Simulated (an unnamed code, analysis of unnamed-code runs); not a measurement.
# Capture and optical transitions at V_O (F centre) in MgO (Fm-3m) (+1/0), part 2 of 2

How strongly does a change of charge at V_O (F centre) couple to the lattice of MgO (Fm-3m)? We take a cell of 216 host atoms with 1 O taken out, with the states relaxed beforehand.

unnamed code; plane-wave PAW DFT, PBEsol; two charge states of a defect supercell on the line between their minima, with what follows for optical transitions and capture.

So far. Step 4 (Configuration-coordinate diagram): ΔQ = 1.248 amu½ Å, ΔR = 0.268 Å, so the mode's mass is 21.6 amu. Step 7 (The coupling): The largest couplings of the defect level to single states of the window: c1 (+2.25 eV) 0.21, c7 (+4.24 eV) 0.095, c8 (+4.43 eV) 1.3e-4, c2 (+3.72 eV) 1.2e-4, c3 (+3.72 eV) 8.0e-5.

## (8) Masses of the carriers

A charged centre draws or repels the carrier, by a factor that depends on its mass.

masses/input.yaml

```yaml
crystal:
  lattice:
    - [0.0, 2.1072019, 2.1072019]
    - [2.1072019, 0.0, 2.1072019]
    - [2.1072019, 2.1072019, 0.0]
  atoms:
    - { symbol: Mg, position: [0.0, 0.0, 0.0] }
    - { symbol: O, position: [0.5, 0.5, 0.5] }
basis:
  ecutwfc: 420
  xc_grid: 2
hamiltonian:
  xc: pbesol
kpoints:
  mp_grid: { grid: [11, 11, 11] }
scf:
  occupations: { method: fixed }
  n_extra_bands: 6
  self_checks: high
output:
  eigenstates:
    kpoints:
      - [0.0, 0.0, 0.0]
      - [0.0, 0.01006115, 0.01006115]
      - [0.0, -0.01006115, -0.01006115]
      - [0.01006115, 0.0, 0.01006115]
      - [-0.01006115, 0.0, -0.01006115]
      - [0.01006115, 0.01006115, 0.0]
      - [-0.01006115, -0.01006115, 0.0]
      - [0.0, 0.0, 0.0]
      - [0.0, 0.01006115, 0.01006115]
      - [0.0, -0.01006115, -0.01006115]
      - [0.01006115, 0.0, 0.01006115]
      - [-0.01006115, 0.0, -0.01006115]
      - [0.01006115, 0.01006115, 0.0]
      - [-0.01006115, -0.01006115, 0.0]
checkpoint:
  read: "../edges.run"
```

Run with:

```bash
dft run input.yaml --threads 12 --pin off --max-ram 56524MiB --backend cuda --events-out ev --progress --plain --runs-dir out
```

Wall time 2.3 s (1 × NVIDIA GB200 with 12 threads of Arm Neoverse V2, shared host); peak memory 1.1 GiB.

Second differences of the edge levels at 0.03 Å⁻¹, averaged as inverse masses over directions and degenerate bands, give 0.34 mₑ for electrons and 0.84 mₑ for holes (no spin–orbit coupling). They enter the Sommerfeld factor and the thermal velocity alone.

## (9) Capture of an electron, charge +1 to 0

The curves, the energy released (gap less level) and the coupling give the rate of capture by emission of many phonons. The lines are broadened by 0.8 of the final state's quantum from a parabola through all points (the command fits its own curves, starred points included); the degeneracy counts equivalent final structures from the two point groups.

cc1.electron.yaml

```yaml
curves:
  runs:
    initial: [cc1.qp1_M1.lm1.run, cc1.qp1_M1.lm0.5.run, cc1.qp1_M1.l0.run, cc1.qp1_M1.l0.25.run, cc1.qp1_M1.l0.5.run, cc1.qp1_M1.l0.75.run, cc1.qp1_M1.l1.run, cc1.qp1_M1.l1.5.run, cc1.qp1_M1.l2.run]
    final: [cc1.q0.lm1.run, cc1.q0.lm0.5.run, cc1.q0.l0.run, cc1.q0.l0.25.run, cc1.q0.l0.5.run, cc1.q0.l0.75.run, cc1.q0.l1.run, cc1.q0.l1.5.run, cc1.q0.l2.run]
energy_released: "2.041 eV"
coupling: 0.208
coupling_at: final
degeneracy: 1
carrier:
  effective_mass: 0.341
  charge_ratio: -1
  epsilon: 10.37
temperatures: [100, 150, 250, 300, 350, 500]
broadening: "43.4 meV"
```

Run with:

```bash
dft capture-carriers cc1.electron.yaml
```

Wall time 1.2 s (12 threads).

The same call with one choice changed, at 300 K:

```
                                                                change  C (cm³/s)  ratio to the first
                                                                  none   3.74e-16                   1
2.641 eV released, off the level's value on purpose (wrong on purpose)   1.86e-25             5.0e-10
                                     a broadening of 1.2 phonon quanta   1.04e-15                 2.8
                  a broadening of 0.1 phonon quanta (wrong on purpose)   1.91e-16                0.51
```

The fitted parabolas miss points or take in starred ones, and a rate that needs many phonons depends steeply on them.

## (10) Capture of a hole, charge 0 to +1

The curves, the energy released (the level) and the coupling give the rate of capture by emission of many phonons. The lines are broadened by 0.8 of the final state's quantum from a parabola through all points (the command fits its own curves, starred points included); the degeneracy counts equivalent final structures from the two point groups.

cc1.hole.yaml

```yaml
curves:
  runs:
    initial: [cc1.q0.lm1.run, cc1.q0.lm0.5.run, cc1.q0.l0.run, cc1.q0.l0.25.run, cc1.q0.l0.5.run, cc1.q0.l0.75.run, cc1.q0.l1.run, cc1.q0.l1.5.run, cc1.q0.l2.run]
    final: [cc1.qp1_M1.lm1.run, cc1.qp1_M1.lm0.5.run, cc1.qp1_M1.l0.run, cc1.qp1_M1.l0.25.run, cc1.qp1_M1.l0.5.run, cc1.qp1_M1.l0.75.run, cc1.qp1_M1.l1.run, cc1.qp1_M1.l1.5.run, cc1.qp1_M1.l2.run]
energy_released: "2.576 eV"
coupling: 1.34e-05
coupling_at: initial
degeneracy: 1
carrier:
  effective_mass: 0.839
  charge_ratio: 0
  epsilon: 10.37
temperatures: [100, 200, 250, 300, 500, 600]
broadening: "48.5 meV"
```

Run with:

```bash
dft capture-carriers cc1.hole.yaml
```

The job ended after 1.2 s (12 threads).

The fitted parabolas miss points or take in starred ones, and a rate that needs many phonons depends steeply on them.

## (11) Results

| Quantity | Value |
| --- | --- |
| level (plus 1/0) above the valence top | 2.58 eV |
| ΔQ | 1.25 amu½ Å |
| relaxation energy of charge plus 1 | 0.69 eV |
| relaxation energy of charge 0 | 0.61 eV |
| effective phonon of charge 0 | 54 meV |
| Huang–Rhys factor of charge 0 | 11.2 |
| vertical level, plus 1 to 0 | 3.49 eV above the valence top |
| vertical level, 0 to plus 1 | 1.56 eV above the valence top |
| coupling to the filled band states v2 v3 v4 | 1.3e-5 eV amu⁻½ Å⁻¹ |
| coupling to the empty band states c1 | 0.21 eV amu⁻½ Å⁻¹ |

In words: A change of charge +1/0 moves the atoms by ΔQ = 1.25 amu½ Å and the cell's lattice takes up 0.69 eV (charge +1) and 0.61 eV (charge 0). From the lower to the upper state's minimum the largest moves are about 0.09 Å, by 6 Mg atoms, 2.1 Å from the defect's centre. One parabola misses the points of the lower curve by much, through anharmonicity or a point on another state, so phonon energy and S are rough. From the cell's curves alone, an electron falling from the conduction bottom emits at 1.44 eV, and lifting it back takes 2.73 eV. For +1 to 0, the corrected one-particle levels (2.90 and 4.19 eV) miss the vertical level from total energies (3.49 eV) by up to 0.70 eV; PBEsol's curvature in the occupation and the error of the finite-size corrections both go into that miss. For 0 to +1, the corrected one-particle levels (2.51 and 0.79 eV) miss the vertical level from total energies (1.56 eV) by up to 0.94 eV; PBEsol's curvature in the occupation and the error of the finite-size corrections both go into that miss. With the corrections the emission is 1.12 eV, not 1.44: the difference comes from what the ions beyond the cell would take up later and the corrections and alignments at the two structures. The electron coefficient changes by a factor of 2.8 with a broadening of 1.2 phonon quanta. The command's parabolas miss the computed points by half a phonon quantum or more, or take in starred points, so crossing and rate of the electron are rough. Capture of an electron releases 2.04 eV, and the run prints C = 3.7e-16 cm³/s at 300 K. It leaves out the ions beyond the cell, which in this polar host take up energy too and can raise a small rate by many orders of magnitude, so no verdict rests on it. Along this line the defect level barely couples to the filled band states taken, so the printed hole coefficient (1.9e-23 cm³/s at 300 K) isn't taken as a result: other states of the band, or modes off this line, can couple more. One coordinate stands for all modes. Where the curves cross high up or not at all, a rate falls steeply with the energy released, so the functional's gap error can move it by orders of magnitude. Ions beyond the cell can't answer the change of charge, so relaxation energies and S on the line, which come from uncorrected cell energies, are too small in ionic hosts, in small cells by a factor that can pass two. The runs told in this session's steps took 1.8 min of wall time together, on 12 threads and a GPU. Limits: PBEsol makes the gap too small and tends to spread out bound carriers.

[Logs are printed without paths, hosts, clocks, repeated set-up lines and the standing remarks that a program may print on its own settings, such as how far it seeks lower states.]

[Hosts, paths, dates, database ids (printed as entryN), source tags and the programs' standing remarks are cut or masked in the printed files.]

[For some hosts the program warned that the k-mesh of the response run may be too coarse for force constants and the static dielectric constant; such warnings are not shown here.]
